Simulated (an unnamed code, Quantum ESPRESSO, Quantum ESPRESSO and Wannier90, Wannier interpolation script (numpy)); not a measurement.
**Spin Hall response of YSb**

Aim: the intrinsic spin Hall conductivity of YSb and its change with filling.

Method: PBE, plane waves, spinors with spin–orbit coupling; Wannier interpolation, in Quantum ESPRESSO and Wannier90.

The database entry behind the starting cell differs from later determinations by our own check (about 0.5 % long), so it need not match the best structure at ambient conditions.

## Step 1: The structure

Symmetry: Fm-3m, No. 225, cubic system. The conventional cell has a = 6.190 Å, b = 6.190 Å, c = 6.190 Å, α = 90.00°, β = 90.00°, γ = 90.00°. Nearest to Y lie 6 Sb at 3.10 Å. Nearest to Sb lie 6 Y at 3.10 Å. Farther neighbours are not listed.

As a file:

```cif
data_structure
_symmetry_space_group_name_H-M 'Fm-3m'
_symmetry_Int_Tables_number 225
_cell_length_a 6.1900
_cell_length_b 6.1900
_cell_length_c 6.1900
_cell_angle_alpha 90.000
_cell_angle_beta 90.000
_cell_angle_gamma 90.000
_cell_volume 237.18
loop_
_atom_site_label
_atom_site_type_symbol
_atom_site_symmetry_multiplicity
_atom_site_Wyckoff_symbol
_atom_site_fract_x
_atom_site_fract_y
_atom_site_fract_z
_atom_site_occupancy
Y1 Y 4 b 0.50000 0.00000 0.00000 1
Sb1 Sb 4 a 0.00000 0.00000 0.00000 1
```

The cell is taken from the Crystallography Open Database. 

## Step 2: The state with spin–orbit coupling

A spin Hall current needs spin–orbit coupling here, so the states are spinors from the start. The run fixes the density and the energy scale for the windows of the Wannier step.

Contents of scf.in:

```
&control
  calculation = 'scf', prefix = 'w', outdir = './tmp', pseudo_dir = './pseudo'
/
&system
  ibrav = 0, nat = 2, ntyp = 2
  ecutwfc = 54
  occupations = 'smearing', smearing = 'fd', degauss = 0.003675
  nbnd = 47
  noncolin = .true., lspinorb = .true.
/
&electrons
  conv_thr = 1e-09, mixing_beta = 0.4, mixing_mode = 'plain', electron_maxstep = 100
/
CELL_PARAMETERS angstrom
 0.00000000 3.09500000 3.09500000
 3.09500000 0.00000000 3.09500000
 3.09500000 3.09500000 0.00000000
ATOMIC_SPECIES
 Y 1.0 Y.upf
 Sb 1.0 Sb.upf
ATOMIC_POSITIONS crystal
 Y 0.50000000 0.50000000 0.50000000
 Sb 0.00000000 0.00000000 0.00000000
K_POINTS automatic
 4 4 4 0 0 0
```

The run is started by

```console
$ OMP_NUM_THREADS=1 mpirun -n 2 pw.x -nk 2 -in scf.in > scf.out
```

The program printed:

```text
[excerpt: banner, timings and solver notes left out]
Program PWSCF v.7.5 starts
     bravais-lattice index     =            0
     lattice parameter (alat)  =       8.2713  a.u.
     unit-cell volume          =     400.1369 (a.u.)^3
     number of atoms/cell      =            2
     number of atomic types    =            2
     number of electrons       =        26.00
     number of Kohn-Sham states=           47
     kinetic-energy cutoff     =      54.0000  Ry
     charge density cutoff     =     216.0000  Ry
     scf convergence threshold =      1.0E-09
     mixing beta               =       0.4000
     number of iterations used =            8  plain     mixing
     Exchange-correlation= PBE
                           (   1   4   3   4   0   0   0)
     Non magnetic calculation with spin-orbit
     celldm(1)=   8.271314  celldm(2)=   0.000000  celldm(3)=   0.000000
     celldm(4)=   0.000000  celldm(5)=   0.000000  celldm(6)=   0.000000
     crystal axes: (cart. coord. in units of alat)
               a(1) = (   0.000000   0.707107   0.707107 )
               a(2) = (   0.707107   0.000000   0.707107 )
               a(3) = (   0.707107   0.707107   0.000000 )
     reciprocal axes: (cart. coord. in units 2 pi/alat)
               b(1) = ( -0.707107  0.707107  0.707107 )
               b(2) = (  0.707107 -0.707107  0.707107 )
               b(3) = (  0.707107  0.707107 -0.707107 )
     PseudoPot. # 1 for Y  read from file:
     ./pseudo/Y.upf
     Pseudo is Norm-conserving + core correction, Zval = 11.0
     Generated using ONCVPSP code by D. R. Hamann
     PseudoPot. # 2 for Sb read from file:
     ./pseudo/Sb.upf
     Pseudo is Norm-conserving + core correction, Zval = 15.0
     Generated using ONCVPSP code by D. R. Hamann
     atomic species   valence    mass     pseudopotential
     Y                11.00     1.00000     Y ( 1.00)
     Sb               15.00     1.00000     Sb( 1.00)
     48 Sym. Ops., with inversion, found
   Cartesian axes
     site n.     atom                  positions (alat units)
         1        Y      tau(   1) = (   0.7071068   0.7071068   0.7071068  )
         2        Sb     tau(   2) = (   0.0000000   0.0000000   0.0000000  )
     number of k points=     8  Fermi-Dirac smearing, width (Ry)=  0.0037
                       cart. coord. in units 2pi/alat
        k(    1) = (   0.0000000   0.0000000   0.0000000), wk =   0.0156250
        k(    2) = (   0.1767767   0.1767767  -0.1767767), wk =   0.1250000
[... cut ...]
    19.3892  19.3892  19.6880  19.6880  22.7412  22.7414  22.9360
          k = 0.0000-0.3536 0.3536 (  2676 PWs)   bands (ev):
   -32.5247 -32.5247 -18.4255 -18.4255 -18.4232 -18.4232 -17.2037 -17.2037
   -17.1955 -17.1955 -17.1760 -17.1760 -13.4964 -13.4964 -12.0851 -12.0851
   -12.0398 -12.0398   1.7346   1.7346   7.0241   7.0241   8.3858   8.3858
     8.7752   8.7752  12.5717  12.5717  13.3008  13.3008  13.3428  13.3428
    13.5978  13.5978  15.3948  15.3948  16.8423  16.8423  17.8958  17.8958
    18.4040  18.4040  19.9678  19.9678  20.9132  20.9132  22.5397
          k =-0.7071 0.0000 0.0000 (  2698 PWs)   bands (ev):
   -32.5235 -32.5235 -18.4390 -18.4390 -18.4231 -18.4231 -17.2136 -17.2136
   -17.1957 -17.1957 -17.1801 -17.1801 -13.5148 -13.5148 -12.0995 -12.0995
   -12.0647 -12.0647   1.6819   1.6819   7.4601   7.4601   9.4046   9.4046
     9.8482   9.8482   9.9401   9.9401  12.8758  12.8758  13.2862  13.2862
    13.8895  13.8895  13.9412  13.9412  15.1527  15.1527  20.2186  20.2186
    20.3437  20.3437  21.6936  21.6936  21.8735  21.8735  21.9892
          k =-0.7071 0.3536 0.0000 (  2656 PWs)   bands (ev):
   -32.5234 -32.5234 -18.4169 -18.4169 -18.4073 -18.4073 -17.1925 -17.1925
   -17.1859 -17.1859 -17.1592 -17.1592 -13.5095 -13.5095 -12.0896 -12.0896
   -12.0671 -12.0671   1.8929   1.8929   7.7794   7.7794   8.0416   8.0416
     8.2239   8.2239  12.6523  12.6523  12.7570  12.7570  13.1401  13.1401
    13.9146  13.9146  14.3434  14.3434  18.0475  18.0475  18.4645  18.4645
    18.8867  18.8867  18.9375  18.9376  22.2160  22.2178  22.3423
     the Fermi energy is    10.2885 ev
!    total energy              =    -263.48354504 Ry
     estimated scf accuracy    <          1.3E-10 Ry
     smearing contrib. (-TS)   =      -0.00004332 Ry
     internal energy E=F+TS    =    -263.48350173 Ry
     The total energy is F=E-TS. E is the sum of the following terms:
     one-electron contribution =     -93.94185433 Ry
     hartree contribution      =      58.22834483 Ry
     xc contribution           =     -61.41051524 Ry
     ewald contribution        =    -166.35947699 Ry
     convergence has been achieved in   8 iterations
     XML data file, charge density, pseudopotentials, collected wavefunctions
     Called by init_run:
     Called by electrons:
     Called by c_bands:
     Called by *egterg:
     Called by h_psi:
                                        0.00s GPU  (     173 calls)
     General routines
     Parallel routines
=------------------------------------------------------------------------------=
   JOB DONE.
=------------------------------------------------------------------------------=
=------------------------------------------------------------------------------=
   JOB DONE.
=------------------------------------------------------------------------------=
```

Elapsed: 17 s, on 2 MPI ranks of Arm Neoverse V1, shared host; 34 s of CPU time.

Read from the output:

- Fermi energy: 10.29 eV

The run, held to time reversal, converged; its Fermi energy lies at 10.29 eV on this program's zero.

## Step 3: Reference path

A path that lies mostly off the mesh serves as the test of the interpolation.

Contents of bands.in:

```
&control
  calculation = 'bands', prefix = 'w', outdir = './tmp', pseudo_dir = './pseudo', verbosity = 'low'
/
&system
  ibrav = 0, nat = 2, ntyp = 2
  ecutwfc = 54
  occupations = 'smearing', smearing = 'fd', degauss = 0.003675
  nbnd = 47
  noncolin = .true., lspinorb = .true.
/
&electrons
  conv_thr = 1e-09, mixing_beta = 0.4, mixing_mode = 'plain', electron_maxstep = 100, diago_full_acc = .true.
/
CELL_PARAMETERS angstrom
 0.00000000 3.09500000 3.09500000
 3.09500000 0.00000000 3.09500000
 3.09500000 3.09500000 0.00000000
ATOMIC_SPECIES
 Y 1.0 Y.upf
 Sb 1.0 Sb.upf
ATOMIC_POSITIONS crystal
 Y 0.50000000 0.50000000 0.50000000
 Sb 0.00000000 0.00000000 0.00000000
K_POINTS crystal_b
6
 0.00000000 0.00000000 0.00000000 10
 0.50000000 0.00000000 0.50000000 10
 0.62500000 0.25000000 0.62500000 10
 0.37500000 0.37500000 0.75000000 10
 0.00000000 0.00000000 0.00000000 10
 0.50000000 0.50000000 0.50000000 10
```

The run is started by

```console
$ OMP_NUM_THREADS=1 mpirun -n 2 pw.x -nk 2 -in bands.in > bands.out
```

The program printed:

```text
[excerpt: banner, timings and solver notes left out]
[banner, memory and clock lines left out]
     bravais-lattice index     =            0
     lattice parameter (alat)  =       8.2713  a.u.
     unit-cell volume          =     400.1369 (a.u.)^3
     number of atoms/cell      =            2
     number of atomic types    =            2
     number of electrons       =        26.00
     number of Kohn-Sham states=           47
     kinetic-energy cutoff     =      54.0000  Ry
     charge density cutoff     =     216.0000  Ry
     Exchange-correlation= PBE
[...]
k = 0.3536 0.3536 0.3536 (  2692 PWs)   bands (ev):
   -32.5247 -32.5247 -18.4371 -18.4371 -18.4255 -18.4255 -17.2140 -17.2140
   -17.2003 -17.2003 -17.1824 -17.1824 -13.4939 -13.4939 -12.0968 -12.0968
   -12.0216 -12.0216   1.9795   1.9795   6.1722   6.1722   8.4561   8.4561
     8.7186   8.7186  13.2517  13.2517  13.2732  13.2732  13.5350  13.5350
    13.7412  13.7412  16.4272  16.4272  16.5114  16.5114  17.2549  17.2549
    17.5314  17.5314  21.5559  21.5559  21.8134  21.8134  21.9355
     XML data file, pseudopotentials, collected wavefunctions
                                        0.00s GPU  (    1399 calls)
                                        0.00s GPU  (    1399 calls)
```

Wall time 1.9 min (2 MPI ranks); 3.8 min of CPU time.

## Step 4: Non-self-consistent run

This interface needs every point of a uniform mesh, without symmetry, and many empty states for the outer window.

Contents of nscf.in:

```
&control
  calculation = 'nscf', prefix = 'w', outdir = './tmp', pseudo_dir = './pseudo', verbosity = 'low'
/
&system
  ibrav = 0, nat = 2, ntyp = 2
  ecutwfc = 54
  occupations = 'smearing', smearing = 'fd', degauss = 0.003675
  nbnd = 72
  noncolin = .true., lspinorb = .true.
  nosym = .true., noinv = .true.
/
&electrons
  conv_thr = 1e-09, mixing_beta = 0.4, mixing_mode = 'plain', electron_maxstep = 100, diago_full_acc = .true.
/
CELL_PARAMETERS angstrom
 0.00000000 3.09500000 3.09500000
 3.09500000 0.00000000 3.09500000
 3.09500000 3.09500000 0.00000000
ATOMIC_SPECIES
 Y 1.0 Y.upf
 Sb 1.0 Sb.upf
ATOMIC_POSITIONS crystal
 Y 0.50000000 0.50000000 0.50000000
 Sb 0.00000000 0.00000000 0.00000000
K_POINTS crystal
64
 0.0000000000 0.0000000000 0.0000000000 0.01562500
 0.0000000000 0.0000000000 0.2500000000 0.01562500
 0.0000000000 0.0000000000 0.5000000000 0.01562500
 ... (the rest of the uniform mesh)
```

The run is started by

```console
$ OMP_NUM_THREADS=1 mpirun -n 2 pw.x -nk 2 -in nscf.in > nscf.out
```

The program printed:

```text
[excerpt: banner, timings and solver notes left out]
[banner, memory and clock lines left out]
     bravais-lattice index     =            0
     lattice parameter (alat)  =       8.2713  a.u.
     unit-cell volume          =     400.1369 (a.u.)^3
     number of atoms/cell      =            2
     number of atomic types    =            2
     number of electrons       =        26.00
     number of Kohn-Sham states=           72
     kinetic-energy cutoff     =      54.0000  Ry
     charge density cutoff     =     216.0000  Ry
     Exchange-correlation= PBE
[...]
The potential is recalculated from file :
     ./tmp/w.save/charge-density
     Starting wfcs are   38 randomized atomic wfcs +   34 random wfcs
     Band Structure Calculation
MPI_ABORT was invoked on rank 1 in communicator MPI_COMM_WORLD
  Errorcode: 244
NOTE: invoking MPI_ABORT causes Open MPI to kill all MPI processes.
You may or may not see output from other processes, depending on
exactly when Open MPI kills them.
"abort". This may have caused other processes in the application to be
terminated by signals sent by prterun (as reported here).
"abort". This may have caused other processes in the application to be
terminated by signals sent by prterun (as reported here).
```

Run time: 21 s. Hardware: 2 MPI ranks.

The run ended with an error.

## Step 5: What came out

| Quantity | Value |
| --- | --- |
| Hall conductivities | none obtained |

In words: No Hall value is taken from this chain: it ended before the sums over the zone.

[Logs and program files are shortened in this print: banners, set-up blocks, solver, clock and traceback lines can be left out without a mark of their own.]

[Logs are printed without paths, hosts, clocks, repeated set-up lines and the standing remarks that a program may print on its own settings, such as how far it seeks lower states.]

[Hosts, paths, dates, database ids (printed as entryN), source tags and the programs' standing remarks are cut or masked in the printed files.]

[Where a cell is said to come from a database of computed structures, the database is the Materials Project.]

[Lattice constants of own cells that a recipe calls measured were typed without a cited source.]
